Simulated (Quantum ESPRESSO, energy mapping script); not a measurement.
**CrB2: J from the energies of magnetic orders**

Wanted: the magnetic order of CrB2, its couplings and an estimate of its ordering temperature, by PBE, QE, GBRV.

Main program and level: Quantum ESPRESSO 7.5; PBE; plane waves, collinear spin, no spin–orbit coupling.

### Step 1. The structure

The structure is hexagonal, space group P6/mmm (No. 191). Conventional cell: a = 2.970 Å, b = 2.970 Å, c = 3.070 Å, α = 90.00°, β = 90.00°, γ = 120.00°. Nearest to Cr lie 12 B at 2.30 Å. B has 3 B at 1.71 Å and 6 Cr at 2.30 Å nearest. Farther neighbours are not listed.

A plain semilocal functional is the cheapest rung. It tends to spread open shells too far. These runs use Quantum ESPRESSO.

### Step 2. Parallel start in cell A (6 atoms)

The parallel order is the zero of energy for this cell and mesh.

The potential files are GBRV's for PBE; pw.x takes the functional from them.

pw.in reads:

```
&control
  calculation = 'scf'
  prefix = 'pw'
  outdir = './tmp/'
  pseudo_dir = './pseudo/'
  verbosity = 'low'
/
&system
  ibrav = 0
  nat = 6
  ntyp = 2
  ecutwfc = 45
  ecutrho = 360
  nbnd = 34
  occupations = 'smearing'
  smearing = 'fd'
  degauss = 0.00734986
  nspin = 2
  starting_magnetization(1) = 0.1786
/
&electrons
  conv_thr = 1.5e-08
  electron_maxstep = 120
  mixing_beta = 0.3
  mixing_mode = 'plain'
/
ATOMIC_SPECIES
  Cr 51.9961 Cr.upf
  B 10.8100 B.upf
CELL_PARAMETERS angstrom
  2.97000000 0.00000000 0.00000000
  1.48500000 -2.57209545 -3.07000000
  1.48500000 2.57209545 -3.07000000
ATOMIC_POSITIONS crystal
  Cr 0.00000000 0.00000000 0.00000000
  Cr 0.50000000 0.50000000 0.50000000
  B 0.25000000 0.41666667 0.08333333
  B 0.75000000 0.91666667 0.58333333
  B 0.75000000 0.58333333 0.91666667
  B 0.25000000 0.08333333 0.41666667
K_POINTS automatic
  12 12 12 0 0 0
```

Run with:

```sh
> OMP_NUM_THREADS=1 mpirun -n 8 pw.x -nk 8 -in pw.in > pw.out
```

Output:

```text
Program PWSCF v.7.5 starts
[...]
unit-cell volume          =     316.5254 (a.u.)^3
     number of atoms/cell      =            6
[...]
number of electrons       =        40.00
     number of Kohn-Sham states=           34
     kinetic-energy cutoff     =      45.0000  Ry
     charge density cutoff     =     360.0000  Ry
     scf convergence threshold =      1.5E-08
[...]
Exchange-correlation=  SLA  PW   PBX  PBC
[...]
atomic species   magnetization
[...]
8 Sym. Ops., with inversion, found
[...]
number of k points=   280  Fermi-Dirac smearing, width (Ry)=  0.0073
[...]
iteration #  1     ecut=    45.00 Ry     beta= 0.30
[...]
total energy              =    -374.47996087 Ry
     estimated scf accuracy    <       7.86515784 Ry
     total magnetization       =     1.34 Bohr mag/cell
     absolute magnetization    =     1.51 Bohr mag/cell
     iteration #  2     ecut=    45.00 Ry     beta= 0.30
[...]
total energy              =    -376.06687415 Ry
     estimated scf accuracy    <       3.97713622 Ry
     total magnetization       =     3.13 Bohr mag/cell
     absolute magnetization    =     3.77 Bohr mag/cell
     iteration #  3     ecut=    45.00 Ry     beta= 0.30
[...]
total energy              =    -376.69197243 Ry
     estimated scf accuracy    <       0.09094629 Ry
     total magnetization       =     3.06 Bohr mag/cell
     absolute magnetization    =     3.30 Bohr mag/cell
     iteration #  4     ecut=    45.00 Ry     beta= 0.30
[...]
total energy              =    -376.71348403 Ry
     estimated scf accuracy    <       0.00994106 Ry
     total magnetization       =     3.09 Bohr mag/cell
     absolute magnetization    =     3.40 Bohr mag/cell
     iteration #  5     ecut=    45.00 Ry     beta= 0.30
[...]
total energy              =    -376.71440279 Ry
     estimated scf accuracy    <       0.00358688 Ry
     total magnetization       =     2.99 Bohr mag/cell
     absolute magnetization    =     3.30 Bohr mag/cell
     iteration #  6     ecut=    45.00 Ry     beta= 0.30
[...]
total energy              =    -376.71470308 Ry
     estimated scf accuracy    <       0.00833169 Ry
     total magnetization       =     2.96 Bohr mag/cell
     absolute magnetization    =     3.27 Bohr mag/cell
     iteration #  7     ecut=    45.00 Ry     beta= 0.30
[...]
total energy              =    -376.71529921 Ry
     estimated scf accuracy    <       0.00037305 Ry
     total magnetization       =     2.90 Bohr mag/cell
     absolute magnetization    =     3.20 Bohr mag/cell
     iteration #  8     ecut=    45.00 Ry     beta= 0.30
[...]
total energy              =    -376.71534267 Ry
     estimated scf accuracy    <       0.00054503 Ry
     total magnetization       =     2.86 Bohr mag/cell
     absolute magnetization    =     3.15 Bohr mag/cell
     iteration #  9     ecut=    45.00 Ry     beta= 0.30
[...]
total energy              =    -376.71553659 Ry
     estimated scf accuracy    <       0.00008406 Ry
     total magnetization       =     2.77 Bohr mag/cell
     absolute magnetization    =     3.03 Bohr mag/cell
     iteration # 10     ecut=    45.00 Ry     beta= 0.30
[...]
total energy              =    -376.71547536 Ry
     estimated scf accuracy    <       0.00008507 Ry
     total magnetization       =     2.75 Bohr mag/cell
     absolute magnetization    =     3.01 Bohr mag/cell
     iteration # 11     ecut=    45.00 Ry     beta= 0.30
[...]
total energy              =    -376.71561801 Ry
     estimated scf accuracy    <       0.00002022 Ry
     total magnetization       =     2.65 Bohr mag/cell
     absolute magnetization    =     2.88 Bohr mag/cell
     iteration # 12     ecut=    45.00 Ry     beta= 0.30
[...]
total energy              =    -376.71565125 Ry
     estimated scf accuracy    <       0.00000641 Ry
     total magnetization       =     2.60 Bohr mag/cell
     absolute magnetization    =     2.81 Bohr mag/cell
     iteration # 13     ecut=    45.00 Ry     beta= 0.30
[...]
total energy              =    -376.71565826 Ry
     estimated scf accuracy    <       0.00000007 Ry
     total magnetization       =     2.58 Bohr mag/cell
     absolute magnetization    =     2.79 Bohr mag/cell
     iteration # 14     ecut=    45.00 Ry     beta= 0.30
[...]
total energy              =    -376.71565836 Ry
     estimated scf accuracy    <       0.00000003 Ry
     total magnetization       =     2.58 Bohr mag/cell
     absolute magnetization    =     2.79 Bohr mag/cell
     iteration # 15     ecut=    45.00 Ry     beta= 0.30
[...]
Magnetic moment per site  (integrated on atomic sphere of radius R)
     atom   1 (R=0.320)  charge= 11.8108  magn=  1.2286
     atom   2 (R=0.320)  charge= 11.8108  magn=  1.2287
     atom   3 (R=0.238)  charge=  1.3344  magn= -0.0147
     atom   4 (R=0.238)  charge=  1.3344  magn= -0.0147
     atom   5 (R=0.238)  charge=  1.3344  magn= -0.0147
     atom   6 (R=0.238)  charge=  1.3344  magn= -0.0147
     End of self-consistent calculation
     Number of k-points >= 100: set verbosity='high' to print the bands.
     the Fermi energy is    16.4710 ev
!    total energy              =    -376.71565843 Ry
     estimated scf accuracy    <          4.5E-09 Ry
     smearing contrib. (-TS)   =      -0.01016808 Ry
     internal energy E=F+TS    =    -376.70549035 Ry
     The total energy is F=E-TS. E is the sum of the following terms:
     one-electron contribution =    -138.61809351 Ry
     hartree contribution      =      91.86250109 Ry
     xc contribution           =     -57.21793000 Ry
     ewald contribution        =    -272.73196794 Ry
     total magnetization       =     2.58 Bohr mag/cell
     absolute magnetization    =     2.79 Bohr mag/cell
     convergence has been achieved in  15 iterations
=------------------------------------------------------------------------------=
   JOB DONE.
=------------------------------------------------------------------------------=
```

The job ended after 2.8 min (8 MPI ranks of Arm Neoverse N1, shared host; peak memory 1.1 GiB; 21 min of CPU time).

Spin moment in the sphere by atom:

```
atom  spin moment in the sphere (μB)
 Cr1                            1.23
 Cr2                            1.23
  B3                           -0.01
  B4                           -0.01
  B5                           -0.01
  B6                           -0.01
```

The run ends ferromagnetic.

### Step 3. Order 2: compensated +−, cell A of 6 atoms

This order reverses 4 of the 6 neighbours at 2.97 Å, 2 of the 2 neighbours at 3.07 Å and 4 of the 12 neighbours at 4.27 Å, counted for an average magnetic atom.

pw.in: that of step 2 with these lines changed.

```diff
@@ -10,6 +10,6 @@
   nat = 6
-  ntyp = 2
+  ntyp = 3
   ecutwfc = 45
   ecutrho = 360
-  nbnd = 34
+  nbnd = 31
   occupations = 'smearing'
@@ -19,2 +19,3 @@
   starting_magnetization(1) = 0.1786
+  starting_magnetization(2) = -0.1786
 /
@@ -27,3 +28,4 @@
 ATOMIC_SPECIES
-  Cr 51.9961 Cr.upf
+  Cr1 51.9961 Cr.upf
+  Cr2 51.9961 Cr.upf
   B 10.8100 B.upf
@@ -34,4 +36,4 @@
 ATOMIC_POSITIONS crystal
-  Cr 0.00000000 0.00000000 0.00000000
-  Cr 0.50000000 0.50000000 0.50000000
+  Cr1 0.00000000 0.00000000 0.00000000
+  Cr2 0.50000000 0.50000000 0.50000000
   B 0.25000000 0.41666667 0.08333333
```

Output:

```text
[banner, memory and clock lines left out]
Program PWSCF v.7.5 starts
[...]
unit-cell volume          =     316.5254 (a.u.)^3
     number of atoms/cell      =            6
[...]
number of electrons       =        40.00
     number of Kohn-Sham states=           31
     kinetic-energy cutoff     =      45.0000  Ry
     charge density cutoff     =     360.0000  Ry
     scf convergence threshold =      1.5E-08
[...]
Exchange-correlation=  SLA  PW   PBX  PBC
[...]
atomic species   magnetization
[...]
8 Sym. Ops., with inversion, found
[...]
number of k points=   280  Fermi-Dirac smearing, width (Ry)=  0.0073
[...]
iteration #  1     ecut=    45.00 Ry     beta= 0.30
[...]
total energy              =    -374.49635252 Ry
     estimated scf accuracy    <       7.82670928 Ry
     total magnetization       =    -0.00 Bohr mag/cell
     absolute magnetization    =     1.62 Bohr mag/cell
     iteration #  2     ecut=    45.00 Ry     beta= 0.30
[...]
total energy              =    -376.08185380 Ry
     estimated scf accuracy    <       3.81676086 Ry
     total magnetization       =    -0.00 Bohr mag/cell
     absolute magnetization    =     3.50 Bohr mag/cell
     iteration #  3     ecut=    45.00 Ry     beta= 0.30
[...]
total energy              =    -376.68992777 Ry
     estimated scf accuracy    <       0.08172462 Ry
     total magnetization       =    -0.00 Bohr mag/cell
     absolute magnetization    =     3.37 Bohr mag/cell
[...]
total energy              =    -376.71453442 Ry
[...]
iteration # 15     ecut=    45.00 Ry     beta= 0.30
[...]
total energy              =    -376.71453445 Ry
     estimated scf accuracy    <       0.00000004 Ry
     total magnetization       =     0.00 Bohr mag/cell
     absolute magnetization    =     3.10 Bohr mag/cell
     iteration # 16     ecut=    45.00 Ry     beta= 0.30
[...]
Magnetic moment per site  (integrated on atomic sphere of radius R)
     atom   1 (R=0.320)  charge= 11.8097  magn=  1.3293
     atom   2 (R=0.320)  charge= 11.8099  magn= -1.3294
     atom   3 (R=0.238)  charge=  1.3359  magn=  0.0000
     atom   4 (R=0.238)  charge=  1.3359  magn=  0.0000
     atom   5 (R=0.238)  charge=  1.3359  magn=  0.0000
     atom   6 (R=0.238)  charge=  1.3359  magn=  0.0000
     End of self-consistent calculation
     Number of k-points >= 100: set verbosity='high' to print the bands.
     the Fermi energy is    16.5987 ev
!    total energy              =    -376.71453446 Ry
     estimated scf accuracy    <       0.00000001 Ry
     smearing contrib. (-TS)   =      -0.00881867 Ry
     internal energy E=F+TS    =    -376.70571579 Ry
     The total energy is F=E-TS. E is the sum of the following terms:
     one-electron contribution =    -138.59633699 Ry
     hartree contribution      =      91.85783613 Ry
     xc contribution           =     -57.23524699 Ry
     ewald contribution        =    -272.73196794 Ry
     total magnetization       =    -0.00 Bohr mag/cell
     absolute magnetization    =     3.10 Bohr mag/cell
     convergence has been achieved in  16 iterations
```

Wall time 2.8 min (8 MPI ranks); peak memory 1.1 GiB.

Spin moment in the sphere by atom:

```
atom  spin moment in the sphere (μB)
 Cr1                            1.33
 Cr2                           -1.33
  B3                            0.00
  B4                            0.00
  B5                            0.00
  B6                            0.00
```

The run ends antiferromagnetic, 3.06 meV a magnetic atom above the parallel order of its cell (energies taken at zero occupation width, not the printed F).

### Step 4. Parallel start in cell B (6 atoms)

A new cell needs its own zero of energy.

This run holds the same structure in another cell (b 4.272 → 2.970 Å, c 4.272 → 6.140 Å, α 74.0 → 90.0°, β 69.7 → 90.0°, γ 69.7 → 120.0°).

pw.in reads:

```
&control
  calculation = 'scf'
  prefix = 'pw'
  outdir = './tmp/'
  pseudo_dir = './pseudo/'
  verbosity = 'low'
/
&system
  ibrav = 0
  nat = 6
  ntyp = 2
  ecutwfc = 45
  ecutrho = 360
  nbnd = 34
  occupations = 'smearing'
  smearing = 'fd'
  degauss = 0.00734986
  nspin = 2
  starting_magnetization(1) = 0.1786
/
&electrons
  conv_thr = 1.5e-08
  electron_maxstep = 120
  mixing_beta = 0.3
  mixing_mode = 'plain'
/
ATOMIC_SPECIES
  Cr 51.9961 Cr.upf
  B 10.8100 B.upf
CELL_PARAMETERS angstrom
  2.97000000 0.00000000 0.00000000
  -1.48500000 2.57209545 0.00000000
  0.00000000 0.00000000 6.14000000
ATOMIC_POSITIONS crystal
  Cr 0.00000000 0.00000000 0.00000000
  Cr 0.00000000 0.00000000 0.50000000
  B 0.33333333 0.66666667 0.25000000
  B 0.33333333 0.66666667 0.75000000
  B 0.66666667 0.33333333 0.25000000
  B 0.66666667 0.33333333 0.75000000
K_POINTS automatic
  13 13 6 0 0 0
```

Output:

```text
[banner, memory and clock lines left out]
Program PWSCF v.7.5 starts
[...]
unit-cell volume          =     316.5254 (a.u.)^3
     number of atoms/cell      =            6
[...]
number of electrons       =        40.00
     number of Kohn-Sham states=           34
     kinetic-energy cutoff     =      45.0000  Ry
     charge density cutoff     =     360.0000  Ry
[...]
internal energy E=F+TS    =    -376.70543964 Ry
     The total energy is F=E-TS. E is the sum of the following terms:
     one-electron contribution =    -138.61476055 Ry
     hartree contribution      =      91.85607796 Ry
     xc contribution           =     -57.21478912 Ry
     ewald contribution        =    -272.73196794 Ry
     total magnetization       =     2.54 Bohr mag/cell
     absolute magnetization    =     2.75 Bohr mag/cell
     convergence has been achieved in  17 iterations
[key lines of the parts left out:]
!    total energy              =    -376.71565595 Ry
the Fermi energy is    16.4703 ev
```

Elapsed: 57 s, on 8 MPI ranks; peak memory 0.82 GiB.

The run ends ferromagnetic. For each magnetic atom its energy differs from the parallel run of the first cell by 0.18 meV, an error that one common reference would have brought in.

### Step 5. Compensated +− start in cell B (6 atoms)

This order reverses 0 of the 6 neighbours at 2.97 Å, 2 of the 2 neighbours at 3.07 Å and 12 of the 12 neighbours at 4.27 Å, counted for an average magnetic atom.

pw.in: that of step 4 with these lines changed.

```diff
@@ -10,6 +10,6 @@
   nat = 6
-  ntyp = 2
+  ntyp = 3
   ecutwfc = 45
   ecutrho = 360
-  nbnd = 34
+  nbnd = 31
   occupations = 'smearing'
@@ -19,2 +19,3 @@
   starting_magnetization(1) = 0.1786
+  starting_magnetization(2) = -0.1786
 /
@@ -27,3 +28,4 @@
 ATOMIC_SPECIES
-  Cr 51.9961 Cr.upf
+  Cr1 51.9961 Cr.upf
+  Cr2 51.9961 Cr.upf
   B 10.8100 B.upf
@@ -34,4 +36,4 @@
 ATOMIC_POSITIONS crystal
-  Cr 0.00000000 0.00000000 0.00000000
-  Cr 0.00000000 0.00000000 0.50000000
+  Cr1 0.00000000 0.00000000 0.00000000
+  Cr2 0.00000000 0.00000000 0.50000000
   B 0.33333333 0.66666667 0.25000000
```

Output:

```text
[banner, memory and clock lines left out]
Program PWSCF v.7.5 starts
[...]
unit-cell volume          =     316.5254 (a.u.)^3
     number of atoms/cell      =            6
[...]
number of electrons       =        40.00
     number of Kohn-Sham states=           31
     kinetic-energy cutoff     =      45.0000  Ry
     charge density cutoff     =     360.0000  Ry
[...]
internal energy E=F+TS    =    -376.70163652 Ry
     The total energy is F=E-TS. E is the sum of the following terms:
     one-electron contribution =    -138.59509227 Ry
     hartree contribution      =      91.86612633 Ry
     xc contribution           =     -57.24070264 Ry
     ewald contribution        =    -272.73196794 Ry
     total magnetization       =    -0.00 Bohr mag/cell
     absolute magnetization    =     3.24 Bohr mag/cell
     convergence has been achieved in  17 iterations
[key lines of the parts left out:]
!    total energy              =    -376.71360483 Ry
the Fermi energy is    16.4575 ev
```

The job ended after 54 s (8 MPI ranks; peak memory 0.82 GiB; 7 min of CPU time).

The run ends antiferromagnetic, 19.91 meV a magnetic atom above the parallel order of its cell (energies taken at zero occupation width, not the printed F).

### Step 6. Order 5: parallel, cell C of 6 atoms

A new cell needs its own zero of energy.

This run holds the same structure in another cell (b 2.970 → 3.070 Å, c 6.140 → 5.144 Å, γ 120.0 → 90.0°).

pw.in reads:

```
&control
  calculation = 'scf'
  prefix = 'pw'
  outdir = './tmp/'
  pseudo_dir = './pseudo/'
  verbosity = 'low'
/
&system
  ibrav = 0
  nat = 6
  ntyp = 2
  ecutwfc = 45
  ecutrho = 360
  nbnd = 34
  occupations = 'smearing'
  smearing = 'fd'
  degauss = 0.00734986
  nspin = 2
  starting_magnetization(1) = 0.1786
/
&electrons
  conv_thr = 1.5e-08
  electron_maxstep = 120
  mixing_beta = 0.3
  mixing_mode = 'plain'
/
ATOMIC_SPECIES
  Cr 51.9961 Cr.upf
  B 10.8100 B.upf
CELL_PARAMETERS angstrom
  -2.97000000 0.00000000 0.00000000
  0.00000000 0.00000000 -3.07000000
  0.00000000 -5.14419090 0.00000000
ATOMIC_POSITIONS crystal
  Cr 0.50000000 0.00000000 0.50000000
  Cr 0.00000000 0.00000000 0.00000000
  B 0.50000000 0.50000000 0.16666667
  B 0.00000000 0.50000000 0.66666667
  B 0.00000000 0.50000000 0.33333333
  B 0.50000000 0.50000000 0.83333333
K_POINTS automatic
  11 11 7 0 0 0
```

Output:

```text
[banner, memory and clock lines left out]
Program PWSCF v.7.5 starts
[...]
unit-cell volume          =     316.5254 (a.u.)^3
     number of atoms/cell      =            6
[...]
number of electrons       =        40.00
     number of Kohn-Sham states=           34
     kinetic-energy cutoff     =      45.0000  Ry
     charge density cutoff     =     360.0000  Ry
[...]
internal energy E=F+TS    =    -376.70544134 Ry
     The total energy is F=E-TS. E is the sum of the following terms:
     one-electron contribution =    -138.61651637 Ry
     hartree contribution      =      91.85860749 Ry
     xc contribution           =     -57.21556452 Ry
     ewald contribution        =    -272.73196794 Ry
     total magnetization       =     2.55 Bohr mag/cell
     absolute magnetization    =     2.76 Bohr mag/cell
     convergence has been achieved in  16 iterations
[key lines of the parts left out:]
!    total energy              =    -376.71562891 Ry
the Fermi energy is    16.4711 ev
```

Wall time 86 s (8 MPI ranks); peak memory 0.88 GiB.

The run ends ferromagnetic. For each magnetic atom its energy differs from the parallel run of the first cell by 0.27 meV, an error that one common reference would have brought in.

### Step 7. Order 6: compensated +−, cell C of 6 atoms

This order reverses 4 of the 6 neighbours at 2.97 Å, 0 of the 2 neighbours at 3.07 Å and 8 of the 12 neighbours at 4.27 Å, counted for an average magnetic atom.

pw.in: that of step 6 with these lines changed.

```diff
@@ -10,6 +10,6 @@
   nat = 6
-  ntyp = 2
+  ntyp = 3
   ecutwfc = 45
   ecutrho = 360
-  nbnd = 34
+  nbnd = 31
   occupations = 'smearing'
@@ -19,2 +19,3 @@
   starting_magnetization(1) = 0.1786
+  starting_magnetization(2) = -0.1786
 /
@@ -27,3 +28,4 @@
 ATOMIC_SPECIES
-  Cr 51.9961 Cr.upf
+  Cr1 51.9961 Cr.upf
+  Cr2 51.9961 Cr.upf
   B 10.8100 B.upf
@@ -34,4 +36,4 @@
 ATOMIC_POSITIONS crystal
-  Cr 0.50000000 0.00000000 0.50000000
-  Cr 0.00000000 0.00000000 0.00000000
+  Cr1 0.50000000 0.00000000 0.50000000
+  Cr2 0.00000000 0.00000000 0.00000000
   B 0.50000000 0.50000000 0.16666667
```

Output:

```text
[banner, memory and clock lines left out]
Program PWSCF v.7.5 starts
[...]
unit-cell volume          =     316.5254 (a.u.)^3
     number of atoms/cell      =            6
[...]
number of electrons       =        40.00
     number of Kohn-Sham states=           31
     kinetic-energy cutoff     =      45.0000  Ry
     charge density cutoff     =     360.0000  Ry
[...]
internal energy E=F+TS    =    -376.71348917 Ry
     The total energy is F=E-TS. E is the sum of the following terms:
     one-electron contribution =    -138.60854659 Ry
     hartree contribution      =      91.85648546 Ry
     xc contribution           =     -57.22946010 Ry
     ewald contribution        =    -272.73196794 Ry
     total magnetization       =     0.00 Bohr mag/cell
     absolute magnetization    =     2.98 Bohr mag/cell
     convergence has been achieved in  15 iterations
[key lines of the parts left out:]
!    total energy              =    -376.72105376 Ry
the Fermi energy is    16.5272 ev
```

Run time: 76 s. Hardware: 8 MPI ranks; peak memory 0.88 GiB.

The run ends antiferromagnetic, 45.83 meV a magnetic atom below the parallel order of its cell (energies taken at zero occupation width, not the printed F).

[end of part 1 of 2]

[Logs and program files are shortened in this print: banners, set-up blocks, solver, clock and traceback lines can be left out without a mark of their own.]

[Logs are printed without paths, hosts, clocks, repeated set-up lines and the standing remarks that a program may print on its own settings, such as how far it seeks lower states.]

[Hosts, paths, dates, database ids (printed as entryN), source tags and the programs' standing remarks are cut or masked in the printed files.]

[Where a cell is said to come from a database of computed structures, the database is the Materials Project.]
